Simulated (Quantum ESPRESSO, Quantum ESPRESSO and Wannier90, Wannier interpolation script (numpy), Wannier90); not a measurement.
## Strain and the Hall conductivities of HfN

Aim: follow the Hall conductivities of HfN as the cell is strained.

Program: Quantum ESPRESSO and Wannier90. Level of theory: PBE, plane waves, spinors with spin–orbit coupling; Wannier interpolation. Results are calculated unless marked as measured.

Report form: the programs' logs are mostly left out.

The database entry behind the starting cell differs from later determinations by our own check (about 0.3 % short), so it need not match the best structure at ambient conditions.

### Step 1. The starting structure

It takes space group Fm-3m (No. 225, cubic). The conventional cell has a = 4.512 Å, b = 4.512 Å, c = 4.512 Å, α = 90.00°, β = 90.00°, γ = 90.00°. Nearest to Hf lie 6 N at 2.26 Å. N has 6 Hf at 2.26 Å nearest. Farther neighbours and most contacts between anions are not listed.

The cell is taken from the Crystallography Open Database. 

### Step 2. The state with spin–orbit coupling, Quantum ESPRESSO

Without spin–orbit coupling the spin Hall conductivity of a non-magnetic crystal vanishes, so the run uses two-component states. It also sets the energy scale for the windows of the Wannier step.

The input, scf.in:

```
&control
  calculation = 'scf', prefix = 'w', outdir = './tmp', pseudo_dir = './pseudo'
/
&system
  ibrav = 0, nat = 2, ntyp = 2
  ecutwfc = 71
  occupations = 'smearing', smearing = 'fd', degauss = 0.003675
  nbnd = 31
  noncolin = .true., lspinorb = .true.
/
&electrons
  conv_thr = 1e-09, mixing_beta = 0.4, mixing_mode = 'plain', electron_maxstep = 100
/
CELL_PARAMETERS angstrom
 0.00000000 2.25600000 2.25600000
 2.25600000 0.00000000 2.25600000
 2.25600000 2.25600000 0.00000000
ATOMIC_SPECIES
 Hf 1.0 Hf.upf
 N 1.0 N.upf
ATOMIC_POSITIONS crystal
 Hf 0.00000000 0.00000000 0.00000000
 N 0.50000000 0.50000000 0.50000000
K_POINTS automatic
 8 8 8 0 0 0
```

Run with:

```sh
$ OMP_NUM_THREADS=1 mpirun -n 8 pw.x -nk 8 -in scf.in > scf.out
```

Elapsed: 11 s, on 8 MPI ranks of Arm Neoverse V1, shared host.

Numbers from this step:

| Item | Value |
| --- | --- |
| Fermi energy | 18.84 eV |

The run, held to time reversal, converged; its Fermi energy lies at 18.84 eV on this program's zero.

### Step 3. Non-self-consistent run

This interface needs every point of a uniform mesh, without symmetry, and many empty states for the outer window.

The input, nscf.in:

```
&control
  calculation = 'nscf', prefix = 'w', outdir = './tmp', pseudo_dir = './pseudo', verbosity = 'low'
/
&system
  ibrav = 0, nat = 2, ntyp = 2
  ecutwfc = 71
  occupations = 'smearing', smearing = 'fd', degauss = 0.003675
  nbnd = 40
  noncolin = .true., lspinorb = .true.
  nosym = .true., noinv = .true.
/
&electrons
  conv_thr = 1e-09, mixing_beta = 0.4, mixing_mode = 'plain', electron_maxstep = 100, diago_full_acc = .true.
/
CELL_PARAMETERS angstrom
 0.00000000 2.25600000 2.25600000
 2.25600000 0.00000000 2.25600000
 2.25600000 2.25600000 0.00000000
ATOMIC_SPECIES
 Hf 1.0 Hf.upf
 N 1.0 N.upf
ATOMIC_POSITIONS crystal
 Hf 0.00000000 0.00000000 0.00000000
 N 0.50000000 0.50000000 0.50000000
K_POINTS crystal
125
 0.0000000000 0.0000000000 0.0000000000 0.00800000
 0.0000000000 0.0000000000 0.2000000000 0.00800000
 0.0000000000 0.0000000000 0.4000000000 0.00800000
 ... (the rest of the uniform mesh)
```

Run with:

```sh
$ OMP_NUM_THREADS=1 mpirun -n 8 pw.x -nk 8 -in nscf.in > nscf.out
```

It took 39 s on 8 MPI ranks; 5.2 min of CPU time.

### Step 4. The interface to Wannier90

Overlaps between neighbouring points give spreads and the position operator; the spin matrices serve the spin current.

The input, pw2wan.in:

```
&inputpp
  outdir = './tmp', prefix = 'w', seedname = 'w'
  write_mmn = .true., write_amn = .true., write_spn = .true., spn_formatted = .true.
/
```

Run with:

```sh
$ OMP_NUM_THREADS=1 mpirun -n 8 pw2wannier90.x -in pw2wan.in > pw2wannier90.out
```

The job ended after 11 s (8 MPI ranks; 88 s of CPU time).

### Step 5. Wannier90

The subspace is chosen for smoothness across the zone with the frozen states kept; with no localisation steps the functions are the projections of the trial orbitals on that subspace.

The input, w.win:

```
num_wann = 20
num_bands = 32
exclude_bands = 1-8
dis_win_max = 42.12
dis_froz_max = 21.84
dis_num_iter = 100
dis_conv_tol = 1e-7
dis_mix_ratio = 0.8
num_iter = 0
conv_tol = 1e-6
conv_window = 4
num_print_cycles = 50
guiding_centres = true
spinors = true
spn_formatted = true
write_u_matrices = true
begin projections
f=0.000000,0.000000,0.000000:s;d
f=0.500000,0.500000,0.500000:s;p
end projections
begin unit_cell_cart
ang
 0.00000000 2.25600000 2.25600000
 2.25600000 0.00000000 2.25600000
 2.25600000 2.25600000 0.00000000
end unit_cell_cart
begin atoms_frac
Hf 0.00000000 0.00000000 0.00000000
N 0.50000000 0.50000000 0.50000000
end atoms_frac
mp_grid = 5 5 5
begin kpoints
 0.0000000000 0.0000000000 0.0000000000
 0.0000000000 0.0000000000 0.2000000000
 0.0000000000 0.0000000000 0.4000000000
 ... (the rest of the uniform mesh)
end kpoints
```

Run with:

```sh
$ OMP_NUM_THREADS=1 mpirun -n 8 wannier90.x w > wannier90.out
```

This step gave:

| Property | Result |
| --- | --- |
| gauge-invariant spread | 22.57 Å² |
| diagonal spread | 0.001175 Å² |
| off-diagonal spread | 4.199 Å² |
| total spread | 26.77 Å² |

Interpolated by postw90 (geninterp) along a path through the zone, the model misses the run's bands near the Fermi energy by 53 meV r.m.s. (142 meV at most).

### Step 6. Sums over the zone

Now the model is summed over the zone. Several meshes show the convergence; the finer ones use the symmetry of the state to skip equivalent points.

A script takes Wannier90's subspace and gauge as they are, with no iterations of its own, and reads the exact spin matrices. Pairs of states closer than 0.02 eV are damped in the spin and orbital sums (the key broadening serves the optics alone). Meshes are rounded to multiples of the Wannier mesh, and the results are averaged over the point group, which imposes its zeros and equalities. 

The input, berry.in:

```
seed = w
model = wannier90
reduce_mesh = true
fermi_energy = 18.83740
temperature = 300
threads = 8
electrons = 9
meshes = 40 40 40  80 80 80  120 120 120
outer_window = 1.12 42.12
frozen_window = 1.12 21.84
broadening = 0.2
```

Run with:

```sh
$ python berry.py berry.in
```

Run time: 19 s. Hardware: 8 threads; peak memory 0.25 GiB.

The model misses the run's bands near the Fermi energy by more than 50 meV r.m.s. or 400 meV, so its sums are not taken as properties.

Read from the output:

```
least singular value of the projections            : 0.2110
miss along the path near the Fermi energy, r.m.s.  : 0.053 eV
miss along the path near the Fermi energy, largest : 0.1424 eV
```

### Step 7. Self-consistent run, Quantum ESPRESSO

The cell is changed (volume strain -0.080, counted from the unstrained cell), and the chain is run anew.

The cell differs from the one that the last finished run ended in (a 3.190 → 3.103 Å, b 3.190 → 3.103 Å, c 3.190 → 3.103 Å).

scf.in: that of step 2 with these lines changed.

```diff
@@ -14,5 +14,5 @@
 CELL_PARAMETERS angstrom
- 0.00000000 2.25600000 2.25600000
- 2.25600000 0.00000000 2.25600000
- 2.25600000 2.25600000 0.00000000
+ 0.00000000 2.19416039 2.19416039
+ 2.19416039 0.00000000 2.19416039
+ 2.19416039 2.19416039 0.00000000
 ATOMIC_SPECIES
```

Run with:

```sh
$ OMP_NUM_THREADS=1 mpirun -n 8 pw.x -nk 8 -in scf.in > scf.out
```

Elapsed: 7.1 s, on 8 MPI ranks; 56 s of CPU time.

Numbers from this step:

| Property | Result |
| --- | --- |
| Fermi energy | 20.51 eV |

The run, held to time reversal, converged; its Fermi energy lies at 20.51 eV on this program's zero.

### Step 8. Wannier90

Wannier90 is run for this member, with no localisation steps.

w.win: that of step 5 with these lines changed.

```diff
@@ -3,4 +3,4 @@
 exclude_bands = 1-8
-dis_win_max = 42.12
-dis_froz_max = 21.84
+dis_win_max = 45.27
+dis_froz_max = 23.51
 dis_num_iter = 100
@@ -22,5 +22,5 @@
 ang
- 0.00000000 2.25600000 2.25600000
- 2.25600000 0.00000000 2.25600000
- 2.25600000 2.25600000 0.00000000
+ 0.00000000 2.19416039 2.19416039
+ 2.19416039 0.00000000 2.19416039
+ 2.19416039 2.19416039 0.00000000
 end unit_cell_cart
```

Run with:

```sh
$ OMP_NUM_THREADS=1 mpirun -n 8 wannier90.x w > wannier90.out
```

This step gave:

| Item | Value |
| --- | --- |
| gauge-invariant spread | 21.90 Å² |
| diagonal spread | 9.73e-4 Å² |
| off-diagonal spread | 4.000 Å² |
| total spread | 25.90 Å² |

Interpolated by postw90 (geninterp) along a path through the zone, the model misses the run's bands near the Fermi energy by 58 meV r.m.s. (170 meV at most).

### Step 9. Interpolation on dense meshes

The same sums are made on Wannier90's model.

The input, berry.in:

```
seed = w
model = wannier90
reduce_mesh = true
fermi_energy = 20.50578
temperature = 300
threads = 8
electrons = 9
meshes = 40 40 40  85 85 85  125 125 125
outer_window = 2.29 45.27
frozen_window = 2.29 23.51
broadening = 0.2
```

Run with:

```sh
$ python berry.py berry.in
```

It took 20 s on 8 threads; peak memory 0.25 GiB; 2.4 min of CPU time.

The model misses the run's bands near the Fermi energy by more than 50 meV r.m.s. or 400 meV, so its sums are not taken as properties.

This step gave:

| Item | Value |
| --- | --- |
| least singular value of the projections | 0.1961 |
| miss along the path near the Fermi energy, r.m.s. | 0.0577 eV |
| miss along the path near the Fermi energy, largest | 0.1702 eV |

### Step 10. The other members

The remaining members follow the same steps, on meshes that follow the cell. Their meshes and the values on the three meshes of the zone sum are listed; a run whose values don't stand shows the reason.

```tsv
run	SCF mesh	Wannier mesh	finest sum	spin Hall value on the three meshes
volume strain -0.060	8×8×8	5×5×5	125×125×125	the model missed its limits
volume strain -0.040	8×8×8	5×5×5	120×120×120	the model missed its limits
volume strain -0.020	8×8×8	5×5×5	120×120×120	the model missed its limits
volume strain +0.020	8×8×8	5×5×5	120×120×120	the model missed its limits
volume strain +0.040	8×8×8	5×5×5	120×120×120	-162, -168, -164
volume strain +0.060	8×8×8	5×5×5	120×120×120	-165, -171, -168
volume strain +0.080	8×8×8	5×5×5	120×120×120	-171, -176, -174
```

### Step 11. Trends

```tsv
run	spin Hall conductivity ((hbar/e) S/cm)	miss along the path near the Fermi energy, r.m.s. (eV)
volume strain +0.040	-164	0.0486
volume strain +0.060	-168	0.0474
volume strain +0.080	-174	0.0471
```

The runs together, line z:xy. Table of spin Hall conductivity, z:xy by shift of the Fermi energy, zero at the neutral filling; values in (hbar/e) S/cm:

```tsv
shift of the Fermi energy (eV)	volume strain +0.040	volume strain +0.060	volume strain +0.080
-1.50	-32.8	-32.4	-32.8
-1.40	-32.6	-32.3	-32.8
-1.30	-32.6	-32.4	-33
-1.20	-32.8	-32.6	-33.3
-1.10	-33.1	-33.1	-33.8
-1.00	-33.7	-33.7	-34.6
-0.90	-34.4	-34.5	-35.5
-0.80	-35.4	-35.5	-36.7
-0.65	-37.5	-37.8	-39.2
-0.55	-39.6	-39.9	-41.6
-0.45	-42.7	-43.1	-45
-0.35	-51.6	-51.8	-53.2
-0.25	-74.7	-75.3	-76.9
-0.15	-109	-110	-113
-0.05	-147	-150	-155
0.00	-164	-168	-174
0.05	-178	-182	-189
0.15	-195	-198	-208
0.25	-198	-201	-213
0.35	-192	-195	-208
0.45	-181	-184	-197
0.55	-169	-171	-185
0.65	-157	-159	-174
0.80	-141	-145	-159
0.90	-134	-138	-152
1.00	-129	-133	-147
1.10	-127	-135	-155
1.20	-147	-160	-182
1.30	-176	-189	-207
1.40	-199	-213	-225
1.50	-217	-231	-240
```

The three components z:xy, x:yz and y:zx, in (ħ/e) S/cm:

```tsv
run	z:xy	x:yz	y:zx
volume strain +0.040	-164	-164	-164
volume strain +0.060	-168	-168	-168
volume strain +0.080	-174	-174	-174
```

### Step 12. Results

```json
{
  "spin Hall conductivity z:xy, volume strain +0.040": "-164 (hbar/e) S/cm",
  "spin Hall conductivity z:xy, volume strain +0.060": "-168 (hbar/e) S/cm",
  "spin Hall conductivity z:xy, volume strain +0.080": "-174 (hbar/e) S/cm"
}
```

The three components, equal by symmetry, span -174 to -164 (ħ/e) S/cm over the 3 runs whose values stand. Atoms moved with the cell and were not relaxed. Only the intrinsic part is computed; wherever there are carriers, scattering adds side-jump and skew parts of either sign.

[Logs and program files are shortened in this print: banners, set-up blocks, solver, clock and traceback lines can be left out without a mark of their own.]

[Logs are printed without paths, hosts, clocks, repeated set-up lines and the standing remarks that a program may print on its own settings, such as how far it seeks lower states.]

[Hosts, paths, dates, database ids (printed as entryN), source tags and the programs' standing remarks are cut or masked in the printed files.]

[Where a cell is said to come from a database of computed structures, the database is the Materials Project.]

[Lattice constants of own cells that a recipe calls measured were typed without a cited source.]

[This study's Quantum ESPRESSO runs used version 7.5.]
